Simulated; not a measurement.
# V_F (−1) in a 64-atom cell of KPF6 (R-3)

Wanted: the geometry of V_F at charge −1 in KPF6 (R-3), and the states that it brings. We take a cell of 64 host atoms with 1 F taken out.

Method: plane-wave PAW DFT, PBEsol; relaxation and single points of a defect supercell at fixed charge in a uniform background.

### 1. The structure

The cell holds 63 atoms: 8 K, 8 P and 47 F. Its edges and angles: a = 9.665 Å, b = 9.665 Å, c = 9.665 Å, α = 98.2°, β = 98.2°, γ = 98.2°. It derives from KPF6 (space group R-3). Nearest the centre at fractional (0.624, 0.463, 0.613): P57 at 1.63 Å, F32 at 2.29 Å, F51 at 2.29 Å, F14 at 2.31 Å, F37 at 2.31 Å, K41 at 2.91 Å, K56 at 2.91 Å, F44 at 2.94 Å. The cell carries charge −1.

As a file:

```xyz
63
Lattice="7.3059 4.2181 4.7174 -7.3059 4.2181 4.7174 0.0000 -8.4361 4.7174" Properties=species:S:1:pos:R:3 pbc="T T T"
K     0.0000    0.0000    3.5380
P     0.0000    0.0000    0.0000
F    -2.4695    1.5192    3.3042
F    -0.0809   -2.8983    3.3042
F    -2.5505   -1.3791    3.7719
F     0.0809    2.8983    3.7719
F     2.4695   -1.5192    3.7719
F     2.5505    1.3791    3.3042
K     0.0000   -4.2181    5.8967
P     0.0000   -4.2181    2.3587
F    -2.4695   -2.6988    5.6629
F    -0.0809   -7.1163    5.6629
F    -2.5505   -5.5971    6.1306
F     0.0809   -1.3198    6.1306
F     2.4695   -5.7373    6.1306
F     2.5505   -2.8390    5.6629
K    -3.6529    2.1090    5.8967
P    -3.6529    2.1090    2.3587
F    -6.1225    3.6283    5.6629
F    -3.7339   -0.7893    5.6629
F    -6.2034    0.7300    6.1306
F    -3.5720    5.0073    6.1306
F    -1.1834    0.5898    6.1306
F    -1.1025    3.4881    5.6629
K    -3.6529   -2.1090    8.2554
P    -3.6529   -2.1090    4.7174
F    -6.1225   -0.5898    8.0216
F    -3.7339   -5.0073    8.0216
F    -6.2034   -3.4881    8.4893
F    -3.5720    0.7893    8.4893
F    -1.1834   -3.6283    8.4893
F    -1.1025   -0.7300    8.0216
K     3.6529    2.1090    5.8967
P     3.6529    2.1090    2.3587
F     1.1834    3.6283    5.6629
F     3.5720   -0.7893    5.6629
F     1.1025    0.7300    6.1306
F     3.7339    5.0073    6.1306
F     6.1225    0.5898    6.1306
F     6.2034    3.4881    5.6629
K     3.6529   -2.1090    8.2554
P     3.6529   -2.1090    4.7174
F     3.5720   -5.0073    8.0216
F     1.1025   -3.4881    8.4893
F     3.7339    0.7893    8.4893
F     6.1225   -3.6283    8.4893
F     6.2034   -0.7300    8.0216
K     0.0000    4.2181    8.2554
P     0.0000    4.2181    4.7174
F    -2.4695    5.7373    8.0216
F    -0.0809    1.3198    8.0216
F    -2.5505    2.8390    8.4893
F     0.0809    7.1163    8.4893
F     2.4695    2.6988    8.4893
F     2.5505    5.5971    8.0216
K     0.0000    0.0000   10.6141
P     0.0000    0.0000    7.0761
F    -2.4695    1.5192   10.3803
F    -0.0809   -2.8983   10.3803
F    -2.5505   -1.3791   10.8480
F     0.0809    2.8983   10.8480
F     2.4695   -1.5192   10.8480
F     2.5505    1.3791   10.3803
```

The host's dielectric constants go in as inputs: (1.88, 1.88, 1.92) for the electrons alone, (7.64, 7.64, 5.17) with the ions, computed on the host (DFPT, PBEsol).

The cell's shortest repeat is 9.7 Å.

### 2. Relaxing the atoms, PBEsol

The atoms start from small random displacements. Forces are taken at one point at (¼, ¼, ¼). The cell holds 1 electron more than the neutral one, with a uniform background that keeps it neutral on the whole.

Input file qm1.relax/input.yaml:

```yaml
crystal:
  lattice:
    - [3.65294278, 2.1090275, 2.35869553]
    - [-3.65294278, 2.1090275, 2.35869553]
    - [0.0, -4.218055, 2.35869553]
  atoms:
    - { symbol: K, position: [0.5, 0.5, 0.5] }
    - { symbol: P, position: [0.0, 0.0, 0.0] }
    - { symbol: F, position: [0.24899503, 0.92503078, 0.22683984] }
    - { symbol: F, position: [0.22683984, 0.24899503, 0.92503078] }
    - { symbol: F, position: [0.07496922, 0.77316016, 0.75100497] }
    - { symbol: F, position: [0.77316016, 0.75100497, 0.07496922] }
    - { symbol: F, position: [0.75100497, 0.07496922, 0.77316016] }
    - { symbol: F, position: [0.92503078, 0.22683984, 0.24899503] }
  supercell: [2, 2, 2]
  defects: [{ vacancy: 42 }]
total_charge: -1
basis:
  ecutwfc: 420
  xc_grid: 2
hamiltonian:
  xc: pbesol
kpoints:
  mp_grid: { grid: [1, 1, 1], shift: [0.25, 0.25, 0.25] }
scf:
  occupations: { method: fixed }
  max_iter: 80
output:
  forces: true
  charged_corrections: { epsilon: [1.88, 1.88, 1.92], static_epsilon: [7.64, 7.64, 5.17] }
relax:
  f_tol: 0.02
  max_steps: 80
  random_displacement: { seed: 2102 }
checkpoint:
  write: "../qm1.relax.run"
  compress: false
  write_wavefunctions: true
  write_every: 100000
```

Command:

```bash
> dft run input.yaml --threads 4 --pin off --max-ram 6594MiB --backend cpu --events-out ev --progress --plain --runs-dir out
```

Numbers of over 12 decimals in the logs are rounded to 6 here.

The program printed:

```text
[... repeated set-up lines and file paths are left out, and long positions are rounded to six places ...]
Engine: dft, aarch64-unknown-linux-gnu
Pseudopotentials: kind: paw
Pseudopotential: K, paw, valence charge 9, recommended cutoff 420 eV (normal), K.paw
Pseudopotential: P, paw, valence charge 5, recommended cutoff 420 eV (normal), P.paw
Pseudopotential: F, paw, valence charge 7, recommended cutoff 420 eV (normal), F.paw
Functional definition: PBEsol
  exchange = pbesol_x
  correlation = pbesol_c
Crystal: 63 atoms, lattice volume = 872.244 Å³
Basis set: ecut = 420 eV, 17013 PW (Γ), exchange–correlation on 144×144×144 points (8 copies of the dense FFT grid, shifted against one another)
Bands: 284, of which v1, the nominal top of the filled ones, is band 221 counted from 1 (220 counted from 0)
Symmetry: 1 space group operations
k-points: 1
Non-local potential: K, projectors of the file, l = 0: 3, l = 1: 2, l = 2: 2
Non-local potential: P, projectors of the file, l = 0: 2, l = 1: 2, l = 2: 2
Non-local potential: F, projectors of the file, l = 0: 2, l = 1: 2, l = 2: 1
PAW form: soft (Blöchl's): semilocal exchange-correlation on the pseudo side does not see the compensation charge
PAW frozen core: K, regenerated for the run's functional, and the local potential with it (the file was generated under x = pbe(κ = 0.804, μ = 0.219515), c = pbe(β = 0.066725))
PAW frozen core: P, regenerated for the run's functional, and the local potential with it (the file was generated under x = pbe(κ = 0.804, μ = 0.219515), c = pbe(β = 0.066725))
PAW frozen core: F, regenerated for the run's functional, and the local potential with it (the file was generated under x = pbe(κ = 0.804, μ = 0.219515), c = pbe(β = 0.066725))
PAW one-centre angular grid: K, 110 points (default); XC on 64 Gauss nodes
PAW one-centre angular grid: P, 110 points (default); XC on 64 Gauss nodes
PAW one-centre angular grid: F, 110 points (default); XC on 64 Gauss nodes
Initial density: superposition of atomic densities (neutral atoms scaled as one to the charged cell's electrons: chi_scale 0, normalization atom), corrected by the library's trained network
Initial wavefunctions: pseudopotential atomic-orbital guess
Functional: x = pbesol(κ = 0.804, μ = 0.123457), c = pbesol(β = 0.046)
SCF iter   1: F=—  HF=-55708.976343 eV  |F-HF|=—  |Δ(HF+E_count)|=         —  Δρ=2.47e-2  dr2=7.32e0  ethr=1.77e-3  ⟨swp⟩=6.0  Hψ=1051  notcnv=0  defer=61
preconditioner: auto → Resta (q_TF=auto, 2.436 Å⁻¹)  ε∞=2.8  [insulator: Δε(μ)=4.242 eV  Ē_g=19.427 eV  n_scr=212 (ndim 8)  ℏωp=26.2 eV  f_vac=0.184  ε∞_Penn≈2.8]
SCF iter   2: F=—  HF=-55706.617890 eV  |F-HF|=—  |Δ(HF+E_count)|=    2.36e0  Δρ=7.71e-3  dr2=1.47e0  ethr=1.65e-3  ⟨swp⟩=3.0  Hψ=415  notcnv=0  defer=61
SCF iter   3: F=—  HF=-55706.107056 eV  |F-HF|=—  |Δ(HF+E_count)|=   5.11e-1  Δρ=3.83e-3  dr2=2.30e-1  ethr=3.33e-4  ⟨swp⟩=3.0  Hψ=435  notcnv=0  defer=61
SCF iter   4: F=—  HF=-55706.050399 eV  |F-HF|=—  |Δ(HF+E_count)|=   5.67e-2  Δρ=1.93e-3  dr2=4.94e-2  ethr=5.21e-5  ⟨swp⟩=3.0  Hψ=376  notcnv=0  defer=61
SCF iter   5: F=—  HF=-55706.049874 eV  |F-HF|=—  |Δ(HF+E_count)|=   5.25e-4  Δρ=1.16e-3  dr2=1.89e-2  ethr=1.12e-5  ⟨swp⟩=3.0  Hψ=426  notcnv=0  defer=61
SCF iter   6: F=—  HF=-55706.045781 eV  |F-HF|=—  |Δ(HF+E_count)|=   4.09e-3  Δρ=3.71e-4  dr2=9.26e-4  ethr=4.29e-6  ⟨swp⟩=3.0  Hψ=408  notcnv=0  defer=61
SCF iter   7: F=—  HF=-55706.047932 eV  |F-HF|=—  |Δ(HF+E_count)|=   2.15e-3  Δρ=1.83e-4  dr2=7.25e-4  ethr=2.10e-7  ⟨swp⟩=3.0  Hψ=493  notcnv=0  defer=61
SCF iter   8: F=—  HF=-55706.047853 eV  |F-HF|=—  |Δ(HF+E_count)|=   7.97e-5  Δρ=6.94e-5  dr2=6.77e-5  ethr=1.64e-7  ⟨swp⟩=3.0  Hψ=364  notcnv=0  defer=61
SCF iter   9: F=-55706.047853 eV  HF=-55706.047854 eV  |F-HF|=1.78e-6  |Δ(HF+E_count)|=   1.68e-6  Δρ=3.05e-5  dr2=6.38e-6  ethr=2.26e-9  ⟨swp⟩=4.0  Hψ=977  notcnv=0
SCF 1 converged in 9 iterations: F = -55706.047853 eV  dr2 = 6.38e-6
  greatest PAW one-centre occupation: 0.986 electrons in one spin orbital (limit 2), on the K atom at site 55 (counted from 0), in its partial waves of l = 0
relax step   1: F+E_penalty+E_count = -55706.04785257 eV  Δ(F+E_penalty+E_count) = +0.000e0 eV  max|allowed force component| = 5.305e0 eV/Å  Δτ_max = 0.0000 Å  (9 SCF iters, dr2 threshold 1.00e-5 eV, accepted)
[... the SCF cycles and remarks between the steps are left out from here to the last step ...]
relax step   2: F+E_penalty+E_count = -55708.03357293 eV  Δ(F+E_penalty+E_count) = -1.986e0 eV  max|allowed force component| = 3.882e0 eV/Å  Δτ_max = 0.1976 Å  (7 SCF iters, dr2 threshold 1.00e-4 eV, accepted)
relax step   3: F+E_penalty+E_count = -55709.49533670 eV  Δ(F+E_penalty+E_count) = -1.462e0 eV  max|allowed force component| = 1.438e0 eV/Å  Δτ_max = 0.1943 Å  (7 SCF iters, dr2 threshold 1.00e-4 eV, accepted)
relax step   4: F+E_penalty+E_count = -55709.72645769 eV  Δ(F+E_penalty+E_count) = -2.311e-1 eV  max|allowed force component| = 4.030e-1 eV/Å  Δτ_max = 0.1090 Å  (6 SCF iters, dr2 threshold 1.00e-4 eV, accepted)
relax step   5: F+E_penalty+E_count = -55709.75963729 eV  Δ(F+E_penalty+E_count) = -3.318e-2 eV  max|allowed force component| = 3.002e-1 eV/Å  Δτ_max = 0.0504 Å  (6 SCF iters, dr2 threshold 1.28e-5 eV, accepted)
relax step   6: F+E_penalty+E_count = -55709.73910541 eV  Δ(F+E_penalty+E_count) = +2.053e-2 eV  max|allowed force component| = 2.134e-1 eV/Å  Δτ_max = 0.1908 Å  (7 SCF iters, dr2 threshold 7.08e-6 eV, rejected (line search))
relax step   7: F+E_penalty+E_count = -55709.78055625 eV  Δ(F+E_penalty+E_count) = -2.092e-2 eV  max|allowed force component| = 6.955e-2 eV/Å  Δτ_max = 0.0736 Å  (9 SCF iters, accepted)
relax step   8: F+E_penalty+E_count = -55709.78307652 eV  Δ(F+E_penalty+E_count) = -2.520e-3 eV  max|allowed force component| = 5.506e-2 eV/Å  Δτ_max = 0.0265 Å  (7 SCF iters, accepted)
relax step   9: F+E_penalty+E_count = -55709.78427882 eV  Δ(F+E_penalty+E_count) = -1.202e-3 eV  max|allowed force component| = 3.508e-2 eV/Å  Δτ_max = 0.0213 Å  (7 SCF iters, accepted)
relax step  10: F+E_penalty+E_count = -55709.78466289 eV  Δ(F+E_penalty+E_count) = -3.841e-4 eV  max|allowed force component| = 2.228e-2 eV/Å  Δτ_max = 0.0152 Å  (7 SCF iters, dr2 threshold 5.00e-7 eV, accepted)
SCF iter   1: F=—  HF=-55709.783342 eV  |F-HF|=—  |Δ(HF+E_count)|=         —  Δρ=1.35e-3  dr2=3.29e-3  ethr=8.08e-6  ⟨swp⟩=6.0  Hψ=705  notcnv=0  defer=61
SCF iter   2: F=—  HF=-55709.782979 eV  |F-HF|=—  |Δ(HF+E_count)|=   3.63e-4  Δρ=6.59e-4  dr2=6.79e-4  ethr=7.45e-7  ⟨swp⟩=2.0  Hψ=461  notcnv=0  defer=61
SCF iter   3: F=—  HF=-55709.783000 eV  |F-HF|=—  |Δ(HF+E_count)|=   2.08e-5  Δρ=9.50e-5  dr2=3.63e-5  ethr=1.54e-7  ⟨swp⟩=2.0  Hψ=395  notcnv=0  defer=61
SCF iter   4: F=—  HF=-55709.784857 eV  |F-HF|=—  |Δ(HF+E_count)|=   1.86e-3  Δρ=4.05e-5  dr2=8.71e-6  ethr=8.22e-9  ⟨swp⟩=3.0  Hψ=437  notcnv=0  defer=61
SCF iter   5: F=—  HF=-55709.784856 eV  |F-HF|=—  |Δ(HF+E_count)|=   1.23e-6  Δρ=9.80e-6  dr2=6.32e-7  ethr=1.97e-9  ⟨swp⟩=2.0  Hψ=410  notcnv=0  defer=61
SCF iter   6: F=—  HF=-55709.784856 eV  |F-HF|=—  |Δ(HF+E_count)|=   3.55e-7  Δρ=7.41e-6  dr2=3.11e-7  ethr=2.26e-11  ⟨swp⟩=6.0  Hψ=929  notcnv=0
SCF iter   7: F=-55709.784856 eV  HF=-55709.784856 eV  |F-HF|=7.68e-9  |Δ(HF+E_count)|=   3.15e-8  Δρ=1.26e-6  dr2=1.12e-8  ethr=2.26e-11  ⟨swp⟩=4.0  Hψ=977  notcnv=0
SCF 11 converged in 7 iterations: F = -55709.784856 eV  dr2 = 1.12e-8
relax step  11: F+E_penalty+E_count = -55709.78485589 eV  Δ(F+E_penalty+E_count) = -1.930e-4 eV  max|allowed force component| = 1.475e-2 eV/Å  Δτ_max = 0.0105 Å  (7 SCF iters, accepted)
NSCF: frozen V_eff on 1 k-points
the band table was solved once a step of the walk had ended and its energy, with any forces and stress, was formed, with the checks that follow a solve (1278 applications of the Hamiltonian). They found nothing against the state; [...]
SCF converged after 7 iterations
Free energy (F): -55709.784856 eV
Harris-Foulkes:  -55709.784856 eV  (|F-HF|=7.68e-9)
Internal energy: -55709.784856 eV  (E = F + TS)
E sigma→0 (E₀):  -55709.784856 eV
Fermi energy:    4.283118 eV
--- Per-component energies (eV) ---
  E_band       = -3431.474694
  E_kinetic    = 12407.186900
  E_local      = -37641.176074  (includes V_loc(G=0)·N_el)
  E_nonlocal   = 3803.284196
  E_hartree    = 13994.886748
  E_xc         = -5276.493842
  E_vxc        = -6594.437358  (∫ρ·V_xc dr)
  E_paw        = -19632.554963  (= ΣΔE_a)
  E_vpaw       = -3396.202219  (= ΣTr[D̂ρ^β])
  E_aug_tail   = 0.097142  (compensation charges beyond the density's cutoff)
  E_ewald      = -23368.241617
  E_core_change = 3.226654  (= ΣΔE_core)
  E_smearing   = -0.000000  (= −TS)
  E_closure    = 0.000000  (closes the sum)
  E_deformation_potential = -10.754480  (in the stress; not in F)
  Σ components = -55709.784856   (vs F -55709.784856, Δ=0.00e0)
--- Forces (eV/Å), atoms counted from 1 ---
  atom   1  K      0.00244520     0.00100802    -0.00203460
  atom   2  P     -0.01474874    -0.00068547    -0.00007161
  [... 11 atoms left out ...]
  atom  14  F     -0.00241814     0.00661058     0.00250376
  [... 17 atoms left out ...]
  atom  32  F     -0.00085868     0.00129808     0.00022165
  [... 4 atoms left out ...]
  atom  37  F     -0.00110921    -0.00356943     0.00166633
  [... 3 atoms left out ...]
  atom  41  K     -0.00066571    -0.00243659     0.00074058
  [... 2 atoms left out ...]
  atom  44  F     -0.00123627     0.00345585     0.00324118
  atom  45  F     -0.00252926    -0.00188926     0.00273127
  [... 5 atoms left out ...]
  atom  51  F      0.00244804     0.00018039     0.00196663
  [... 4 atoms left out ...]
  atom  56  K     -0.00146661    -0.00127508     0.00220618
  atom  57  P     -0.00203818    -0.00361165    -0.00432481
  [... 4 atoms left out ...]
  atom  62  F      0.00086702     0.00083203     0.00225886
  [... 1 atom left out ...]
  max |Σ_I F_I| component: 4.58e-5 eV/Å
--- Charged-cell corrections in eV (Makov–Payne, q = -1.000 e, ε = [7.640, 7.640, 5.170]) ---
  F (periodic)     = -55709.784856  (uncorrected; the corrections below are reported, never added to it)
  E_corr1          = +0.318792  (monopole, q²α_M/2ε̄L, of the cell on which ε is isotropic)
  F Makov-Payne    = -55709.466064  (F + E_corr1; no measured alignment; for a localised charge, not one spread in a band: unchecked)
  no potential alignment in this run, which stands beside a crystal: run the host's input off dft write-host-input, and read the two finished runs by dft place-levels (neither reads a slab, a wire or a sheet, whose cell leaves a vacuum)
--- Band table (eV) ---
  k-point 0: bands = ["-25.4872", "-25.4110", "-25.1036", "-25.1023", [... 276 left out ...] "13.3685", "13.4299", "13.4390", "13.4687"]
--- Relaxed structure (11 steps of the walk, 10 accepted, 0 SCFs on fresh bases) ---
  F+E_penalty+E_count = -55709.78485589 eV   max|allowed force component| = 1.475e-2 eV/Å
  atoms:
    - { symbol: K, position: [0.260961, 0.262802, 0.261192] }
    - { symbol: P, position: [-0.000777, -0.003276, 0.000525] }
    [... 11 atoms left out ...]
    - { symbol: F, position: [0.358239, 0.365726, 0.529498] }
    [... 17 atoms left out ...]
    - { symbol: F, position: [0.462091, 0.629167, 0.641717] }
    [... 4 atoms left out ...]
    - { symbol: F, position: [0.528717, 0.376141, 0.349001] }
    [... 3 atoms left out ...]
    - { symbol: K, position: [0.753159, 0.247147, 0.754492] }
    [... 2 atoms left out ...]
    - { symbol: F, position: [0.543418, 0.396513, 0.862570] }
    - { symbol: F, position: [0.868906, 0.385767, 0.542010] }
    [... 5 atoms left out ...]
    - { symbol: F, position: [0.631350, 0.640019, 0.462461] }
    [... 4 atoms left out ...]
    - { symbol: K, position: [0.732506, 0.745540, 0.734440] }
    - { symbol: P, position: [0.509530, 0.495435, 0.508778] }
    [... 4 atoms left out ...]
    - { symbol: F, position: [0.877191, 0.531934, 0.887351] }
    [... 1 atom left out ...]
```

It took 1.7 min on 4 threads of Arm Neoverse V2, shared host; peak memory 1.6 GiB; 6.5 min of CPU time.

Step by step:

```
step  energy less that of the first step (eV)  largest force component (eV/Å)
   1                                   0.0000                          5.3050
   2                                  -1.9857                          3.8823
   3                                  -3.4475                          1.4378
   4                                  -3.6786                          0.4030
   5                                  -3.7118                          0.3002
   6                                  -3.6913                          0.2134
   7                                  -3.7327                          0.0695
   8                                  -3.7352                          0.0551
   9                                  -3.7364                          0.0351
  10                                  -3.7368                          0.0223
  11                                  -3.7370                          0.0147
```

Relaxation step 6 was tried and not accepted.

The atoms that moved most (Å, from the sites as typed, ahead of the random displacement, the mean shift of all atoms taken out):

```
atom      dx      dy      dz  length
 F14  -0.127  -0.091  -0.218   0.268
 F37   0.020   0.145  -0.216   0.261
 K33  -0.218  -0.099  -0.014   0.240
  K9  -0.001   0.239  -0.011   0.239
 F51   0.026   0.144   0.157   0.215
 F45  -0.196  -0.067  -0.014   0.207
 F32  -0.110  -0.078   0.153   0.204
 K56  -0.087   0.041  -0.177   0.202
```

The largest force component ends at 0.0147 eV/Å, within the tolerance of 0.02 eV/Å. The energy fell by 3.74 eV, counted from the randomly displaced start.

Neighbours of the ideal centre at the end:

```
atom  distance (Å)
 P57         1.494
 F51         2.405
 F32         2.419
 F37         2.565
 F14         2.580
 F45         2.725
 F44         2.767
 K56         2.804
```

[end of part 1 of 2]

[Logs are printed without paths, hosts, clocks, repeated set-up lines and the standing remarks that a program may print on its own settings, such as how far it seeks lower states.]

[Hosts, paths, dates, database ids (printed as entryN), source tags and the programs' standing remarks are cut or masked in the printed files.]

[A defect's name tells the site on which it was built; relaxed atoms can leave that site.]

[For some hosts the program warned that the k-mesh of the response run may be too coarse for force constants and the static dielectric constant; such warnings are not shown here.]
